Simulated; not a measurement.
# Formation energy and levels of the substitutional impurity Rb_Mg in MgF2 (P4_2/mnm)

Wanted: the transition levels of a substitutional impurity in MgF2 (P4_2/mnm), from a cell of 72 host atoms with 1 Mg taken out and 1 Rb put in.

Method: place-levels on PBEsol runs: charge-transition levels and formation energies with image-charge correction and potential alignment at the atomic sites; PAW set soft_1.

## (1) The structure

The cell holds 72 atoms: 23 Mg, 48 F and 1 Rb. Cell: a = 9.279 Å, b = 9.279 Å, c = 9.191 Å, α = 90.0°, β = 90.0°, γ = 90.0°. It derives from MgF2 (space group P4_2/mnm). Nearest the centre at fractional (0.500, 0.500, 0.667): Rb68 at 0.00 Å, F15 at 1.99 Å, F71 at 1.99 Å, F28 at 2.00 Å, F54 at 2.00 Å, F34 at 2.00 Å, F48 at 2.00 Å, Mg62 at 3.06 Å.

Known beforehand: the electronic dielectric constant, (2.03, 2.03, 2.06), and the static one, (5.73, 5.73, 4.84), from a response run on this crystal (DFPT, PBEsol) at that run's own cell.

The cell's shortest repeat is 9.2 Å.

## (2) The runs of each charge state

A transition level is the Fermi level at which two charge states cost the same, so each charge needs its own total energy, at its own relaxed structure.

Random displacements of about 0.05 Å break the site symmetry at the start, so that the relaxation can reach a distorted minimum if there is one. Forces are taken at one point at (¼, ¼, ¼). The cell holds 1 electron more than the neutral one, with a uniform background that keeps it neutral on the whole.

The sampling was tested on the host first: at the k-points planned (1x1x1 shifted 0.25 0.25 0.25) its energy lies 0.000 eV an atom from the dense-mesh value, under the bound of 0.02 eV set for this test; that bounds the host's error, not the defect's.

One of the inputs; charge, spin and start change from state to state.

Contents of qm1.relax/input.yaml:

```yaml
crystal:
  lattice:
    - [9.27873723, 0.0, 0.0]
    - [0.0, 9.27873723, 0.0]
    - [0.0, 0.0, 9.19092355]
  atoms:
    - { symbol: Mg, position: [0.25, 0.25, 0.16666667] }
    - { symbol: Mg, position: [0.0, 0.0, 0.0] }
[... 4 atom lines left out ...]
    - { symbol: Mg, position: [0.25, 0.25, 0.5] }
[... 5 atom lines left out ...]
    - { symbol: Mg, position: [0.25, 0.25, 0.83333333] }
[... 1 atom line left out ...]
    - { symbol: F, position: [0.34826869, 0.34826869, 0.66666667] }
[... 9 atom lines left out ...]
    - { symbol: Mg, position: [0.25, 0.75, 0.5] }
[... 2 atom lines left out ...]
    - { symbol: F, position: [0.40173131, 0.59826869, 0.5] }
[... 4 atom lines left out ...]
    - { symbol: F, position: [0.34826869, 0.84826869, 0.66666667] }
    - { symbol: F, position: [0.40173131, 0.59826869, 0.83333333] }
    - { symbol: F, position: [0.15173131, 0.65173131, 0.66666667] }
[... 7 atom lines left out ...]
    - { symbol: Mg, position: [0.75, 0.25, 0.5] }
[... 4 atom lines left out ...]
    - { symbol: F, position: [0.59826869, 0.40173131, 0.5] }
    - { symbol: Mg, position: [0.75, 0.25, 0.83333333] }
[... 1 atom line left out ...]
    - { symbol: F, position: [0.84826869, 0.34826869, 0.66666667] }
[... 1 atom line left out ...]
    - { symbol: F, position: [0.65173131, 0.15173131, 0.66666667] }
    - { symbol: F, position: [0.59826869, 0.40173131, 0.83333333] }
[... 1 atom line left out ...]
    - { symbol: Mg, position: [0.5, 0.5, 0.0] }
[... 4 atom lines left out ...]
    - { symbol: Mg, position: [0.75, 0.75, 0.5] }
    - { symbol: Mg, position: [0.5, 0.5, 0.33333333] }
[... 4 atom lines left out ...]
    - { symbol: Mg, position: [0.75, 0.75, 0.83333333] }
    - { symbol: Rb, position: [0.5, 0.5, 0.66666667] }
[... 2 atom lines left out ...]
    - { symbol: F, position: [0.65173131, 0.65173131, 0.66666667] }
    - { symbol: F, position: [0.59826869, 0.90173131, 0.83333333] }
  host:
    repeats: [2, 2, 3]
    atoms:
      - { symbol: Mg, position: [0.5, 0.5, 0.5] }
      - { symbol: Mg, position: [0.0, 0.0, 0.0] }
      - { symbol: F, position: [0.69653738, 0.69653738, 0.0] }
      - { symbol: F, position: [0.80346262, 0.19653738, 0.5] }
      - { symbol: F, position: [0.30346262, 0.30346262, 0.0] }
      - { symbol: F, position: [0.19653738, 0.80346262, 0.5] }
total_charge: -1
basis:
  ecutwfc: 420
  xc_grid: 2
hamiltonian:
  xc: pbesol
  pseudopotentials: { kind: paw, paw: { folder: soft_1 }, xc_functional: pbe }
kpoints:
  mp_grid: { grid: [1, 1, 1], shift: [0.25, 0.25, 0.25] }
scf:
  occupations: { method: fixed }
  max_iter: 80
output:
  forces: true
  charged_corrections:
    epsilon: [2.03, 2.03, 2.06]
    static_epsilon: [5.73, 5.73, 4.84]
    defect_position: [0.5, 0.5, 0.666667]
relax:
  f_tol: 0.02
  max_steps: 80
  random_displacement: { amplitude: 0.05, seed: 859 }
checkpoint:
  write: "../qm1.relax.run"
  compress: false
  write_wavefunctions: true
  write_every: 100000
```

Command:

```bash
> dft run input.yaml --threads 4 --pin off --max-ram 15073MiB --backend cpu --events-out ev --progress --plain --runs-dir out
```

The relaxed structure is kept and the sampling changed to a 2×2×2 shifted mesh.

The run of this state that the levels use, under PBEsol:

Contents of qm1.point/input.yaml:

```yaml
crystal:
  checkpoint: "../qm1.relax.run"
  host: checkpoint
total_charge: -1
basis:
  ecutwfc: 420
  xc_grid: 2
hamiltonian:
  xc: pbesol
  pseudopotentials: { kind: paw, paw: { folder: soft_1 }, xc_functional: pbe }
kpoints:
  mp_grid: { grid: [2, 2, 2], shift: [0.5, 0.5, 0.5] }
scf:
  occupations: { method: fermi_dirac, width: 0.01 }
  max_iter: 80
output:
  forces: true
  eigenvalues: true
  charged_corrections:
    epsilon: [2.03, 2.03, 2.06]
    static_epsilon: [5.73, 5.73, 4.84]
    defect_position: [0.5, 0.5, 0.666667]
  eigenstates: { localisation: true }
  populations: true
  band_densities: [{ bands: [v1, v1] }, { bands: [c1, c1] }]
  write_density: true
  write_potential: true
  volumetric_format: npy
checkpoint:
  read: "../qm1.relax.run"
  write: "../qm1.point.run"
  compress: false
  write_wavefunctions: false
  write_every: 100000
```

Relaxations under PBEsol at one point at (¼, ¼, ¼); times on 4 threads of Arm Neoverse V1, shared host:

```
charge  moment (μB)  occupations        outcome  steps  largest displacement against the far atoms (Å)     time
    −1            0        fixed      converged      7                                            0.62     98 s
     0            1        fixed      converged     16                                            0.61   13 min
    +1            0        fixed  not converged      -                                               -     66 s
    +1            0  fermi-dirac      converged     10                                            0.62  4.2 min
    +1            2        fixed      converged     10                                            0.61   11 min
```

Single points under PBEsol at a 2×2×2 shifted mesh; times on 4 threads of Arm Neoverse V1, shared host:

```
charge  moment (μB)  occupations    outcome     time
    −1            0  fermi-dirac  converged     83 s
     0            1  fermi-dirac  converged  4.4 min
    +1            0  fermi-dirac  converged  2.5 min
    +1            2  fermi-dirac  converged  4.3 min
```

Distances (Å) from Rb68 to the nearest atoms after relaxation with PBEsol:

```
charge  moment (μB)      1.      2.      3.      4.      5.      6.
    −1            0  F 2.38  F 2.38  F 2.40  F 2.40  F 2.56  F 2.56
     0            1  F 2.35  F 2.35  F 2.37  F 2.37  F 2.53  F 2.53
    +1            0  F 2.35  F 2.36  F 2.37  F 2.37  F 2.52  F 2.53
    +1            2  F 2.34  F 2.36  F 2.36  F 2.38  F 2.51  F 2.51
```

## (3) Levels against the band edges, PBEsol

A charged cell interacts with its images and the background, and its potential has another zero than the host's. place-levels removes the first by a point-charge model, screened by the static dielectric constant since the ions have relaxed around the charge, and the second by comparing potentials at atoms far from the defect.

The host is a run of the defect-free crystal in the same cutoffs, grids and k-points, so that basis and sampling errors cancel in part in the differences. Its band edges come from a run of the primitive cell that searches the zone for them. The host is run in a cell of 18 atoms on a matching mesh. Chemical potentials are energies per atom of Mg (hcp) and Rb (bcc), run with the same functional and cutoff.

Contents of levels.point.yaml:

```yaml
host:
  run: host.point.run
  levels_from: { run: edges.point.run }
states: [qm1.point.run, q0_M1.point.run, qp1.point.run, qp1_M2.point.run]
geometry_from:
  qm1.point.run: qm1.relax.run
  q0_M1.point.run: q0_M1.relax.run
  qp1.point.run: qp1.relax_smeared.run
  qp1_M2.point.run: qp1_M2.relax.run
  host.point.run: host.relax.run
chemical_potentials:
  Mg:
    energy: -1912.054729
    dataset: "<sha256 of the dataset>"
  Rb:
    energy: -3217.00548
    dataset: <sha256 of the dataset>
epsilon: [2.03, 2.03, 2.06]
static_epsilon: [5.73, 5.73, 4.84]
vertical:
  - { from: qm1.point.run, to: qm1.point_neutral.run }
  - { from: qp1.point.run, to: qp1.point_neutral.run }
  - { from: qp1_M2.point.run, to: qp1_M2.point_neutral.run }
```

Command:

```bash
> dft place-levels levels.point.yaml -- --threads 4 --pin off --max-ram 15073MiB
```

Numbers of over 12 decimals in the logs are rounded to 6 here.

The program printed:

```text
[... repeated set-up lines and file paths are left out, and long positions are rounded to six places ...]
(+1/0) 0.000 eV above the valence edge (-0.214 eV without the band-filling correction), 6.887 eV under the conduction edge
(0/-1) 0.721 eV above the valence edge, 6.166 eV under the conduction edge
formation energy of charge +1: +8.011 eV with the Fermi level at the valence edge
formation energy of charge 0: +8.011 eV with the Fermi level at the valence edge
formation energy of charge -1: +8.732 eV with the Fermi level at the valence edge
vertical -1 to 0: no energy, since no alignment is typed
  the change from vertical[0].from (qm1.point.run) to vertical[0].to (qm1.point_neutral.run): by its potential at epsilon [2.03, 2.03, 2.06] it stands at 0.546 0.455 0.667, with an rms radius of about 4.0 Å (2.1 2.1 2.7 Å across the planes of the cell's [...]
vertical +1 to 0: no energy, since no alignment is typed
  the change from vertical[1].from (qp1.point.run) to vertical[1].to (qp1.point_neutral.run): by its potential at epsilon [2.03, 2.03, 2.06] it stands at 0.455 0.529 0.132, with an rms radius of about 5.8 Å (3.1 3.2 3.8 Å across the planes of the cell's [...]
vertical +1 to 0: no energy, since no alignment is typed
  the change from vertical[2].from (qp1_M2.point.run) to vertical[2].to (qp1_M2.point_neutral.run): by its potential at epsilon [2.03, 2.03, 2.06] it stands at 0.463 0.511 0.672, with an rms radius of about 5.0 Å (2.8 2.5 3.3 Å across the planes of the cell's [...]
  edges by pbesol of host.levels_from (edges.point.run), its mesh sampled to repeats of 27.57 Å (the valence edge +0.099 eV and the conduction edge -0.585 eV from those of the host's own run), gap 6.887 eV; the host is sampled to repeats of 26.12 Å
[...]
of states[1] (q0_M1.point.run): its displacements don't fall off away from the defect: farther atoms stand 0.037 Å off the host's places. [...]
  of states[0] (qm1.point.run): it parts from the run at its places by a charge that spreads by about 2.7 Å along one vector (1.6 Å or more is wide), by its potential at epsilon [2.03, 2.03, 2.06], taken for that of held ions (one typed too small widens it), [...]
  of states[2] (qp1.point.run): it parts from the run at its places by a charge that spreads by about 3.8 Å along one vector (1.6 Å or more is wide), by its potential at epsilon [2.03, 2.03, 2.06], taken for that of held ions (one typed too small widens it), [...]
  of vertical[0].from (qm1.point.run): its displacements don't fall off away from the defect: farther atoms stand 0.032 Å off the host's places. [...]
  vertical[0].to (qm1.point_neutral.run): levels filled in part (TS 0.013 eV): its energy is of no whole electron's
  of vertical[0].to (qm1.point_neutral.run): its displacements don't fall off away from the defect: farther atoms stand 0.032 Å off the host's places. [...]
  vertical[1].from (qp1.point.run): levels filled in part (TS 0.025 eV): its energy is of no whole electron's
  of vertical[1].from (qp1.point.run): its displacements don't fall off away from the defect: farther atoms stand 0.035 Å off the host's places. [...]
  vertical[1].to (qp1.point_neutral.run): levels filled in part (TS 0.006 eV): its energy is of no whole electron's
  of vertical[1].to (qp1.point_neutral.run): its displacements don't fall off away from the defect: farther atoms stand 0.035 Å off the host's places. [...]
  vertical[2].from (qp1_M2.point.run): levels filled in part (TS 0.006 eV): its energy is of no whole electron's
  of vertical[2].from (qp1_M2.point.run): its displacements don't fall off away from the defect: farther atoms stand 0.041 Å off the host's places. [...]
  vertical[2].to (qp1_M2.point_neutral.run): levels filled in part (TS 0.010 eV): its energy is of no whole electron's
  of vertical[2].to (qp1_M2.point_neutral.run): its displacements don't fall off away from the defect: farther atoms stand 0.041 Å off the host's places. [...]
```

Wall time 0.54 s (4 threads of Arm Neoverse V1, shared host).

Levels between the charges placed, in eV above the valence top:

```
        gap (eV)  (+1/0)  (0/−1)
PBEsol      6.89    0.00    0.72
```

Corrections by state:

```
charge  moment (μB)  image terms and alignment (eV)  band filling (eV)                               ε used  over the lowest of its charge, as the program ranks them, band filling apart (eV)
    +1          2.0                           0.381             -0.214  principal values (4.84, 5.73, 5.73)                                                                              0.000
     0          1.0                           0.000                  -                                    -                                                                              0.000
    −1          0.0                           0.243                  -  principal values (4.84, 5.73, 5.73)                                                                              0.000
    +1          0.0                           0.358                  -  principal values (4.84, 5.73, 5.73)                                                                              0.091
```

The charged structures listed were also run neutral, and place-levels reads from each pair, by the potential or the spins, how wide the charge is by which they differ; that can be the carrier of either run.

```
charge  rms radius (Å)  spread where it is widest against the cell (Å)  wide from (Å)  reading
    +1             5.0                                            3.27           1.59     wide
    −1             4.0                                            2.73           1.59     wide
```

The neutral runs of these pairs need not share the spin of the lowest neutral state, and very wide values only mean spread over the cell.

From the program's caveats on the states, each cut to its opening words:

- charge +1 (2 μB): it parts from the run at its places by a charge that spreads by about 3.3 Å along one vector (1.6 Å or more is wide), by its potential at epsilon [2.03, 2.03, [...]
- charge +1 (2 μB): a band-filling correction moves a carrier to the host's band edge, which changes its energy by -0.214 eV
- charge +1 (2 μB): its displacements don't fall off away from the defect: farther atoms stand 0.041 Å off the host's places
- charge 0 (1 μB): its displacements don't fall off away from the defect: farther atoms stand 0.037 Å off the host's places
- charge −1: it parts from the run at its places by a charge that spreads by about 2.7 Å along one vector (1.6 Å or more is wide), by its potential at epsilon [2.03, 2.03, [...]
- charge −1: its alignment with the host at atomic sites is doubtful: the mean over the far sites moves by +0.0788 eV from their farther parts to their nearer, more than [...]
- charge −1: the far atoms show a dipole or second moment of the defect's charge, for which the correction takes or leaves out 0.055 eV: further moments aren't read, and [...]
- charge −1: its displacements don't fall off away from the defect: farther atoms stand 0.032 Å off the host's places
- charge +1: it parts from the run at its places by a charge that spreads by about 3.8 Å along one vector (1.6 Å or more is wide), by its potential at epsilon [2.03, 2.03, [...]
- charge +1: its displacements don't fall off away from the defect: farther atoms stand 0.035 Å off the host's places

The host's formation energy from the elements is -3.531 eV per atom; it sets how far the chemical potentials can move.

Limit set by the element alone; other compounds of these elements are not counted. Chemical potentials from the elements' reference states: F 0.00 eV, Mg -10.59 eV, Rb 0.00 eV. Formation energies (F-rich), with the Fermi level at the valence top and at the conduction bottom (gap 6.89 eV):

```
charge  at valence top (eV)  at conduction bottom (eV)  correction included (eV)
    +1                -2.58                       4.31                      0.17
     0                -2.58                      -2.58                      0.00
    −1                -1.86                      -8.75                      0.24
```

```json
{"Fermi level (eV)": "0.00", "lowest formation energy (eV)": "-2.58"}
{"Fermi level (eV)": "0.63", "lowest formation energy (eV)": "-2.58"}
{"Fermi level (eV)": "1.25", "lowest formation energy (eV)": "-3.11"}
{"Fermi level (eV)": "1.88", "lowest formation energy (eV)": "-3.74"}
{"Fermi level (eV)": "2.50", "lowest formation energy (eV)": "-4.36"}
{"Fermi level (eV)": "3.13", "lowest formation energy (eV)": "-4.99"}
{"Fermi level (eV)": "3.76", "lowest formation energy (eV)": "-5.62"}
{"Fermi level (eV)": "4.38", "lowest formation energy (eV)": "-6.25"}
{"Fermi level (eV)": "5.01", "lowest formation energy (eV)": "-6.87"}
{"Fermi level (eV)": "5.64", "lowest formation energy (eV)": "-7.50"}
{"Fermi level (eV)": "6.26", "lowest formation energy (eV)": "-8.12"}
{"Fermi level (eV)": "6.89", "lowest formation energy (eV)": "-8.75"}
```

Limit set by the element alone; other compounds of these elements are not counted. Chemical potentials from the elements' reference states: Mg 0.00 eV, F -5.30 eV, Rb 0.00 eV. Formation energy by charge state (Mg-rich; gap 6.89 eV):

```
charge  at valence top (eV)  at conduction bottom (eV)  correction included (eV)
    +1                 8.01                      14.90                      0.17
     0                 8.01                       8.01                      0.00
    −1                 8.73                       1.85                      0.24
```

```csv
Fermi level (eV),lowest formation energy (eV)
0.00,8.01
0.63,8.01
1.25,7.48
1.88,6.86
2.50,6.23
3.13,5.60
3.76,4.97
4.38,4.35
5.01,3.72
5.64,3.10
6.26,2.47
6.89,1.85
```

## (4) Summary of results

```
gap of the host                                                          : 6.89 eV (PBEsol)
level (plus 1/0)                                                         : 0.00 eV above the valence top (-0.21 eV above the valence top without the band-filling term)
level (0/minus 1)                                                        : 0.72 eV above the valence top
lowest of the charges placed, just above the valence top (0.02 eV)       : 0
lowest of the charges placed, just below the conduction bottom (0.02 eV) : −1
lowest formation energy at mid-gap of the charges run, F-rich            : -5.30 eV
lowest formation energy at mid-gap of the charges run, Mg-rich           : 5.29 eV
```

**Reading.** Of the charges placed (−1, 0 and +1), the lowest changes at 0.72 eV (0/−1) above the valence top, in a gap of 6.89 eV. Charges below −1 were not placed, so these runs say nothing of levels that involve them. States placed: +1 at 2 μB and 0 μB; 0 at 1 μB; −1 at 0 μB. Other spin states or structures, where not listed, weren't placed. The program finds carriers beyond a band edge of the host and adds a band-filling term at charge +1 (-0.21 eV); steps to such a charge show no bound level, and a defect level inside a band would be read the same way. Rb is taken at its element; compounds, which aren't counted here, bound the chemical potentials and would shift these formation energies. The lowest formation energy (F-rich) is negative across the gap, so the defect would form by itself: these chemical potentials lie beyond what competing compounds allow, or the host is unstable against it. The program doubts the alignment of potentials for at least one state, a sign that the cell is small. What this leaves open: PBEsol makes the gap too small and tends to spread out bound carriers; where a gas molecule sets a chemical potential or the host's formation energy, its binding is uncorrected.

[Logs are printed without paths, hosts, clocks, repeated set-up lines and the standing remarks that a program may print on its own settings, such as how far it seeks lower states.]

[Hosts, paths, dates, database ids (printed as entryN), source tags and the programs' standing remarks are cut or masked in the printed files.]

[Where a table of states has a column of steps, it counts the stored structures, which are thinned; the runs took as many ionic steps or more.]

[A defect's name tells the site on which it was built; relaxed atoms can leave that site.]

[For some hosts the program warned that the k-mesh of the response run may be too coarse for force constants and the static dielectric constant; such warnings are not shown here.]
